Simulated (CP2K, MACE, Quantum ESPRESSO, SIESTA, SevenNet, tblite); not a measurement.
# How stiff is Cu3Au-type CuAu3, size series (48 atoms)? Programs compared

Aim: pressure against volume for Cu3Au-type CuAu3, size series (48 atoms), with plane waves as the reference.

Results are calculated, not measured.

In doubt: a PseudoDojo file used here is known to give poor structures and forces (SIESTA), which bears on pressures, cells, forces and phonons.

**1. The cell**

The cell holds 48 atoms (12 Cu and 36 Au), with edges of 7.96, 7.96 and 11.94 Å. Recipe: Cu3Au-type CuAu3 (cell 3.98, 3.98, 3.98, 90, 90, 90), 2 x 2 x 3 conventional cells; every coordinate displaced by a Gaussian of 0.08 Å. Then the atoms were relaxed with SevenNet 0 in the fixed cell.

**2. The reference input**

Quantum ESPRESSO 7.5: Kohn-Sham DFT, PBE, SSSP efficiency 1.3.0 pseudopotentials, plane waves. Its input, pw.in, for the unchanged cell:

```
&control
  calculation = 'scf'
  pseudo_dir = './pseudo'
  outdir = './tmp'
  disk_io = 'none'
  tprnfor = .true.
  tstress = .true.
/
&system
  ibrav = 0
  nat = 48
  ntyp = 2
  ecutwfc = 60
  ecutrho = 480
  nosym = .true.
  occupations = 'smearing'
  smearing = 'fd'
  degauss = 0.003675
/
&electrons
  conv_thr = 2.4e-07
  electron_maxstep = 100
  mixing_beta = 0.2
  mixing_mode = 'local-TF'
  diagonalization = 'david'
/
ATOMIC_SPECIES
Cu 63.546 Cu.upf
Au 196.967 Au.upf
CELL_PARAMETERS angstrom
7.96000 0.00000 0.00000
0.00000 7.96000 0.00000
0.00000 0.00000 11.94000
ATOMIC_POSITIONS crystal
Cu 0.00328 0.00066 0.00012
Au 0.00260 0.25548 0.16611
Au 0.24939 0.00163 0.16783
Au 0.25343 0.24842 0.99965
[... 42 atom lines left out ...]
Au 0.75890 0.49976 0.83604
Au 0.75267 0.74588 0.66706
K_POINTS gamma
```

```console
$ OMP_NUM_THREADS=1 mpirun -np 2 pw.x -in pw.in > output.txt
```

It took 5 min on 2 MPI ranks of Arm Neoverse V1, shared host; peak memory 2.4 GiB; 10 min of CPU time.

It converged with an r.m.s. force component of 0.018 eV/Å and a pressure of 7.2 GPa.

**3. Levels of theory**

Every level solves the same cells as single points. CPU time is summed over a level's finished runs, on a host shared with the other runs, so it is rough; the force column is the median over cells of the r.m.s. difference of force components from the reference.

| level | basis or training data | k-points | runs finished | CPU time | peak memory (GiB) | force difference (meV/Å) |
| --- | --- | --- | --- | --- | --- | --- |
| QE, PBE | plane waves, SSSP efficiency, 60/480 Ry | Γ | 3 of 3 | 31 min | 2.5 | reference |
| SIESTA DZP, PBE | DZP orbitals, shift 0.01 Ry, mesh 500 Ry | Γ | 3 of 3 | - | - | 9.2 |
| CP2K double zeta, LDA | DZVP-MOLOPT-SR, GTH-PADE potentials, 800 Ry | Γ | 3 of 3 | - | - | 4.6 |
| tblite GFN1-xTB | tight binding with its own dispersion term | Γ | 3 of 3 | - | - | 6.7 |
| MACE MPA-0 medium | trained on PBE(+U) plane-wave data | - | 3 of 3 | - | - | 12 |
| SevenNet 0 | trained on PBE(+U) plane-wave data | - | 3 of 3 | - | - | 10.0 |

The reference's own r.m.s. force component runs from 16 to 21 meV/Å over these cells. SevenNet 0 relaxed the atoms, so in the cells that it relaxed its own forces are small, and its entry isn't an independent test there.

**4. Pressure against volume**

The cell is scaled evenly with fractional positions held. The unchanged volume is 15.761 Å³ an atom. Pressures in GPa:

```csv
level,-3 %,0,+3 %
"QE, PBE",13.39,7.24,2.17
"SIESTA DZP, PBE",12.83,6.18,0.74
"CP2K double zeta, LDA",8.10,1.70,-3.55
tblite GFN1-xTB,25.61,19.04,13.46
MACE MPA-0 medium,16.04,9.60,4.34
SevenNet 0,16.00,9.15,3.65
```

Energy less that of the unchanged cell at the same level, in meV an atom:

```csv
level,-3 %,+3 %
"QE, PBE",30.41,-13.91
"SIESTA DZP, PBE",27.85,-9.70
"CP2K double zeta, LDA",14.15,2.99
tblite GFN1-xTB,65.61,-47.68
MACE MPA-0 medium,37.53,-20.30
SevenNet 0,36.77,-18.59
```

**5. Moduli**

From the three volumes nearest the unchanged one: B from the slope of pressure against ln V and from the curvature of the energy, the pressure that the slope of the energy implies, and the volume change at which the printed pressure crosses zero (a dash if it doesn't within the range).

```csv
level,B from pressures (GPa),B from energies (GPa),printed pressure (GPa),pressure from energies (GPa),zero pressure at (%)
"QE, PBE",186.9,186.5,7.24,7.51,-
"SIESTA DZP, PBE",201.4,205.0,6.18,6.36,-
"CP2K double zeta, LDA",194.2,193.6,1.70,1.89,+1.0
tblite GFN1-xTB,202.6,202.4,19.04,19.19,-
MACE MPA-0 medium,195.0,194.5,9.60,9.80,-
SevenNet 0,205.9,205.3,9.15,9.38,-
```

As a check by hand on the reference: from -3 to +3 % the pressure falls by 11.21 GPa while ln V grows by 0.0600, a ratio of 186.9 GPa.

**6. What came out**

The plane-wave reference (PBE) gives a bulk modulus of 186.9 GPa from its pressures, at a volume where its pressure is 7.24 GPa, and the pressure stays positive over the whole range. Other programs at PBE: SIESTA DZP, PBE 201.4 GPa (+8 %); its pressure lies -1.06 GPa from the reference's. Other functionals: CP2K double zeta, LDA 194.2 GPa (+4 %); its pressure lies -5.54 GPa from the reference's.

Learned potentials: MACE MPA-0 medium 195.0 GPa (+4 %) and SevenNet 0 205.9 GPa (+10 %); their pressures lie +1.91 to +2.36 GPa from the reference's. Tight binding: tblite GFN1-xTB 202.6 GPa (+8 %); its pressure lies +11.80 GPa from the reference's. The moduli are read at one volume but at unlike pressures, and a cell under tension is as a rule softer than one under compression. All slopes lie within 10 % of the reference's, while the pressures at one volume spread over 17.3 GPa, so the levels would settle at unlike volumes. Moduli from the energies run from 186 to 205 GPa, within 10 % of those from pressures.

**Limits.** Atoms are held in fractional coordinates, so these moduli are upper bounds to relaxed ones. Three points at finite strain give rough moduli, at the given volume rather than at zero pressure. Pressures at a fixed plane-wave cutoff or in a small atom-centred basis hold some basis error. The reference samples only Γ, in a cell whose shortest periodic width is 8 Å. Spin–orbit coupling is left out, which matters for the levels of the heavy elements. The reference isn't exact: its cutoffs and mesh weren't converged further here. SIESTA's automatically made basis is far from complete, and its potentials were converted by us (checked for H, C, O, Si, Ge and Ca alone). The learned potentials mimic data converged in k, so the sampling error of the reference's coarse mesh counts against them here, while programs on the same mesh share it. The reference has no spin polarisation, so local moments can't form. Where levels are smeared, the DFT runs use Fermi–Dirac occupations at 580 K (0.05 eV), and energies are free energies.

[Logs are printed without paths, hosts, clocks, repeated set-up lines and the standing remarks that a program may print on its own settings, such as how far it seeks lower states.]

[Hosts, paths, dates, database ids (printed as entryN), source tags and the programs' standing remarks are cut or masked in the printed files.]
